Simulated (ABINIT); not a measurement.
Planning a run of ABINIT 10.8.3 on NaHO (R3m). The input:

```
acell 3*1.0 Angstrom
rprim 
  1.905653384186 1.100229494321 2.540512334809
  -1.905653384186 1.100229494321 2.540512334809
  -0.000000000000 -2.200458988704 2.540512334782
ntypat 3
znucl 11 1 8
natom 3
typat 1 2 3
xred 
  0.014030000000 0.014030000000 0.014030000000
  0.613306000000 0.613306000000 0.613306000000
  0.485869000000 0.485869000000 0.485869000000
pp_dirpath "pseudos"
pseudos "Na.upf, H.upf, O.upf"
ecut 48
ngkpt 6 6 6
nshiftk 1
shiftk 0 0 0
kptopt 1
chksymbreak 0
nband 13
occopt 1
tolvrs 1e-10
nstep 60
prtwf 0
optforces 0
optstress 0
indata_prefix "in"
outdata_prefix "out"
tmpdata_prefix "tmp"
```

```sh
OMP_NUM_THREADS=1 mpirun -n 4 abinit run.abi > log
```

Estimate wall time and host memory on 4 MPI ranks of Arm Neoverse N1, shared host.

It took 21 s; on shared hardware allow 11 s to 43 s. Peak host memory was 0.3 GiB.

[Paths, hosts, dates, memory and timing lines, banners, echoed tables and standing remarks are left out of the program output.]

[Logs are printed without paths, hosts, clocks, repeated set-up lines and the standing remarks that a program may print on its own settings, such as how far it seeks lower states.]

[Runs of the session that timed out or met a known fault of the program may be left out.]

[Hosts, paths, dates, database ids (printed as entryN), source tags and the programs' standing remarks are cut or masked in the printed files.]

[G0W0 gaps are taken among the corrected bands and points alone; a level outside them can change the order at an edge.]

[Where the unnamed code stands beside ABINIT at settings called matched, ABINIT's density can come from a denser mesh and the files from another edition; pairs whose starting gaps differed by over 0.03 eV were left out, so agreement reads better than it is.]
